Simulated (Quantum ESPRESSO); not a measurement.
# Mn3ZnC: magnetism against volume

Wanted: the trend of the moments of Mn3ZnC with volume.

Program: Quantum ESPRESSO 7.5. Level of theory: LDA; plane waves with GBRV 1.5 LDA potentials, no spin-orbit coupling. Results are calculated unless marked as measured.

Most raw output is cut from this account.

## (1) Starting point

Symmetry: Pm-3m, No. 221, cubic system. Conventional cell: a = 3.876 Å, b = 3.876 Å, c = 3.876 Å, α = 90.00°, β = 90.00°, γ = 90.00°. Mn has 2 C at 1.94 Å and 8 Mn at 2.74 Å and 4 Zn at 2.74 Å nearest. Zn has 12 Mn at 2.74 Å nearest. Nearest to C lie 6 Mn at 1.94 Å. Farther neighbours are not listed.

The cell comes from Materials Project 2023-11-01, a database of computed structures, and need not be the stable phase.

## (2) Volume 0.94, ferro +++

All lengths scale alike; the factor is that of the volume. Atoms keep their fractional places. Seeded atoms are those given a starting moment.

pw.in reads:

```
&CONTROL
  calculation = 'scf'
  prefix = 'pwscf'
  outdir = './tmp'
  pseudo_dir = './pseudo'
  disk_io = 'nowf'
  tprnfor = .true.
  tstress = .true.
/
&SYSTEM
  ibrav = 0
  celldm(1) = 8
  nat = 5
  ntyp = 3
  ecutwfc = 40
  ecutrho = 280
  nbnd = 50
  occupations = 'smearing'
  smearing = 'fd'
  degauss = 0.00734986
  nspin = 2
  starting_magnetization(1) = 0.2333
  starting_magnetization(2) = 0
  starting_magnetization(3) = 0
/
&ELECTRONS
  conv_thr = 1d-08
  electron_maxstep = 150
  mixing_beta = 0.3
/
ATOMIC_SPECIES
Mn     54.9380 mn_lda_v1.5.uspp.F.UPF
Zn     65.3800 zn_lda_v1.uspp.F.UPF
C      12.0110 c_lda_v1.2.uspp.F.UPF
CELL_PARAMETERS alat
   0.8967747785595    0.0000000000000    0.0000000000000
   0.0000000000000    0.8967747785595    0.0000000000000
   0.0000000000000    0.0000000000000    0.8967747785595
ATOMIC_POSITIONS crystal
Mn      0.0000000000    0.5000000000    0.5000000000
Mn      0.5000000000    0.5000000000    0.0000000000
Mn      0.5000000000    0.0000000000    0.5000000000
Zn      0.0000000000    0.0000000000    0.0000000000
C       0.5000000000    0.5000000000    0.5000000000
K_POINTS automatic
8 8 8 0 0 0
```

On the command line:

```console
$ OMP_NUM_THREADS=1 mpirun -n 2 pw.x -nk 2 -in pw.in > pw.out
```

Wall time 77 s (2 MPI ranks of Arm Neoverse V1, shared host); peak memory 0.3 GiB.

Spin moment in the atom's sphere by atom:

| atom | spin moment in the atom's sphere (μB) |
| --- | --- |
| Mn1 | 1.52 |
| Mn2 | 1.52 |
| Mn3 | 1.52 |
| Zn4 | -0.02 |
| C5 | -0.10 |

This step gave:

| Quantity | Value |
| --- | --- |
| smearing term TS | 0.1723 eV |
| pressure | -9.520 GPa |
| magnetization | 5.2 μB |
| absolute magnetization | 5.584 μB |
| final state | ferromagnetic |

## (3) Volume 0.94, ferri ++-

pw.in: that of step 2 with these lines changed.

```diff
@@ -13,6 +13,6 @@
   nat = 5
-  ntyp = 3
+  ntyp = 4
   ecutwfc = 40
   ecutrho = 280
-  nbnd = 50
+  nbnd = 47
   occupations = 'smearing'
@@ -22,4 +22,5 @@
   starting_magnetization(1) = 0.2333
-  starting_magnetization(2) = 0
+  starting_magnetization(2) = -0.2333
   starting_magnetization(3) = 0
+  starting_magnetization(4) = 0
 /
@@ -31,3 +32,4 @@
 ATOMIC_SPECIES
-Mn     54.9380 mn_lda_v1.5.uspp.F.UPF
+Mn1    54.9380 mn_lda_v1.5.uspp.F.UPF
+Mn2    54.9380 mn_lda_v1.5.uspp.F.UPF
 Zn     65.3800 zn_lda_v1.uspp.F.UPF
@@ -39,5 +41,5 @@
 ATOMIC_POSITIONS crystal
-Mn      0.0000000000    0.5000000000    0.5000000000
-Mn      0.5000000000    0.5000000000    0.0000000000
-Mn      0.5000000000    0.0000000000    0.5000000000
+Mn1     0.0000000000    0.5000000000    0.5000000000
+Mn1     0.5000000000    0.5000000000    0.0000000000
+Mn2     0.5000000000    0.0000000000    0.5000000000
 Zn      0.0000000000    0.0000000000    0.0000000000
```

Run time: 3.3 min. Hardware: 2 MPI ranks; peak memory 0.41 GiB; 6.5 min of CPU time.

Spin moment in the atom's sphere by atom:

| atom | spin moment in the atom's sphere (μB) |
| --- | --- |
| Mn1 | 1.18 |
| Mn2 | 1.18 |
| Mn3 | -1.41 |
| Zn4 | -0.01 |
| C5 | -0.02 |

This step gave:

```
smearing term TS       : 0.1966 eV
pressure               : -11.58 GPa
magnetization          : 1.083 μB
absolute magnetization : 4.647 μB
final state            : ferrimagnetic
```

## (4) Volume 0.94, no spin polarisation

pw.in reads:

```
&CONTROL
  calculation = 'scf'
  prefix = 'pwscf'
  outdir = './tmp'
  pseudo_dir = './pseudo'
  disk_io = 'nowf'
  tprnfor = .true.
  tstress = .true.
/
&SYSTEM
  ibrav = 0
  celldm(1) = 8
  nat = 5
  ntyp = 3
  ecutwfc = 40
  ecutrho = 280
  nbnd = 45
  occupations = 'smearing'
  smearing = 'fd'
  degauss = 0.00734986
/
&ELECTRONS
  conv_thr = 1d-08
  electron_maxstep = 150
  mixing_beta = 0.3
/
ATOMIC_SPECIES
Mn     54.9380 mn_lda_v1.5.uspp.F.UPF
Zn     65.3800 zn_lda_v1.uspp.F.UPF
C      12.0110 c_lda_v1.2.uspp.F.UPF
CELL_PARAMETERS alat
   0.8967747785595    0.0000000000000    0.0000000000000
   0.0000000000000    0.8967747785595    0.0000000000000
   0.0000000000000    0.0000000000000    0.8967747785595
ATOMIC_POSITIONS crystal
Mn      0.0000000000    0.5000000000    0.5000000000
Mn      0.5000000000    0.5000000000    0.0000000000
Mn      0.5000000000    0.0000000000    0.5000000000
Zn      0.0000000000    0.0000000000    0.0000000000
C       0.5000000000    0.5000000000    0.5000000000
K_POINTS automatic
8 8 8 0 0 0
```

The job ended after 34 s (2 MPI ranks; peak memory 0.25 GiB).

Numbers from this step:

```
smearing term TS : 0.2809 eV
pressure         : -17.46 GPa
final state      : non-magnetic (no spin polarisation)
```

## (5) Volume 1.1, ferro +++

pw.in: that of step 4 with these lines changed.

```diff
@@ -16,3 +16,3 @@
   ecutrho = 280
-  nbnd = 45
+  nbnd = 50
   occupations = 'smearing'
@@ -20,2 +20,6 @@
   degauss = 0.00734986
+  nspin = 2
+  starting_magnetization(1) = 0.2333
+  starting_magnetization(2) = 0
+  starting_magnetization(3) = 0
 /
@@ -31,5 +35,5 @@
 CELL_PARAMETERS alat
-   0.8967747785595    0.0000000000000    0.0000000000000
-   0.0000000000000    0.8967747785595    0.0000000000000
-   0.0000000000000    0.0000000000000    0.8967747785595
+   0.9450141888653    0.0000000000000    0.0000000000000
+   0.0000000000000    0.9450141888653    0.0000000000000
+   0.0000000000000    0.0000000000000    0.9450141888653
 ATOMIC_POSITIONS crystal
```

Run time: 79 s. Hardware: 2 MPI ranks; peak memory 0.36 GiB; 2.6 min of CPU time.

Numbers from this step:

- smearing term TS: 0.1256 eV
- pressure: -26.15 GPa
- magnetization: 7.176 μB
- absolute magnetization: 7.938 μB
- final state: ferromagnetic
- largest moment: 2.191 μB

## (6) A faulty input

One input was spoiled on purpose, to see how the program answers.

pw.in: that of step 5 with these lines changed.

```diff
@@ -11,3 +11,2 @@
   ibrav = 0
-  celldm(1) = 8
   nat = 5
@@ -27,3 +26,3 @@
   conv_thr = 1d-08
-  electron_maxstep = 150
+  electron_maxstep = 100
   mixing_beta = 0.3
@@ -34,6 +33,6 @@
 C      12.0110 c_lda_v1.2.uspp.F.UPF
-CELL_PARAMETERS alat
-   0.9450141888653    0.0000000000000    0.0000000000000
-   0.0000000000000    0.9450141888653    0.0000000000000
-   0.0000000000000    0.0000000000000    0.9450141888653
+CELL_PARAMETERS angstrom
+   3.8755370000    0.0000000000    0.0000000000
+   0.0000000000    3.8755370000    0.0000000000
+   0.0000000000    0.0000000000    3.8755370000
 ATOMIC_POSITIONS crystal
@@ -45,2 +44,2 @@
 K_POINTS automatic
-8 8 8 0 0 0
+0 8 8 0 0 0
```

The job ended after 0.48 s (2 MPI ranks; peak memory 0.05 GiB).

The program refused the input before any cycle.

The program's message: “card_kpoints (1): invalid values for nk1, nk2, nk3”

The fault put into the input: a mesh with a zero.

## (7) The series

The runs not shown differ from these in the moved quantity alone.

Ferrimagnetic means that a moment over 0.15 μB on a transition or rare-earth metal, induced ones included, opposes the net moment. States, by row:

| volume | ferro +++ | ferri ++- | no spin polarisation |
| --- | --- | --- | --- |
| 0.94 | ferromagnetic | ferrimagnetic | non-magnetic |
| 0.97 | ferromagnetic | ferrimagnetic | non-magnetic |
| 1 | ferromagnetic | ferrimagnetic | non-magnetic |
| 1.03 | ferromagnetic | ferrimagnetic | non-magnetic |
| 1.06 | ferromagnetic | ferrimagnetic | non-magnetic |
| 1.1 | ferromagnetic | ferrimagnetic | non-magnetic |

Table of largest site moment by volume:

| volume (factor) | ferro +++ (μB) | ferri ++- (μB) |
| --- | --- | --- |
| 0.9400 | 1.52 | 1.41 |
| 0.9700 | 1.69 | 1.66 |
| 1.0000 | 1.88 | 1.85 |
| 1.0300 | 2.01 | 2.01 |
| 1.0600 | 2.10 | 2.15 |
| 1.1000 | 2.19 | 2.31 |

The energy less that of the parallel start by volume; values in meV a seeded atom:

| volume (factor) | ferri ++- | no spin polarisation |
| --- | --- | --- |
| 0.9400 | 39.9 | 101 |
| 0.9700 | 47.7 | 132 |
| 1.0000 | 57.5 | 168 |
| 1.0300 | 68.5 | 208 |
| 1.0600 | 78.7 | 250 |
| 1.1000 | 88.4 | 307 |

Table of energy over the lowest by volume; values in meV an atom:

| volume (factor) | ferro +++ | ferri ++- | no spin polarisation |
| --- | --- | --- | --- |
| 0.9400 | 0 | 23.9 | 60.4 |
| 0.9700 | 25.4 | 54.0 | 104 |
| 1.0000 | 58.7 | 93.1 | 160 |
| 1.0300 | 98.6 | 140 | 224 |
| 1.0600 | 145 | 192 | 295 |
| 1.1000 | 216 | 269 | 400 |

## (8) Outcome

```yaml
moment_parallel_start: 1.52 to 2.19 μB
states_met_from_these_starts: ferrimagnetic and ferromagnetic
```

In words: The moment of the parallel start goes from 1.52 μB at 0.94 to 2.19 μB at 1.1. The net moment of the cell goes from 5.2 to 7.18 μB. The radius of the spheres follows the nearest distance, so part of the change of the site moments is the spheres'. The largest moment of the start ferri ++- lies between 1.41 and 2.31 μB. The start ferri ++- lies over the parallel one at every finished point, by 39.9 to 88.4 meV a seeded atom. Energies are free energies at an electronic temperature of 1160 K, which lowers moments and differences where the moments are itinerant.

[Logs and program files are shortened in this print: banners, set-up blocks, solver, clock and traceback lines can be left out without a mark of their own.]

[Logs are printed without paths, hosts, clocks, repeated set-up lines and the standing remarks that a program may print on its own settings, such as how far it seeks lower states.]

[Hosts, paths, dates, database ids (printed as entryN), source tags and the programs' standing remarks are cut or masked in the printed files.]

[Where a cell is said to come from a database of computed structures, the database is the Materials Project.]
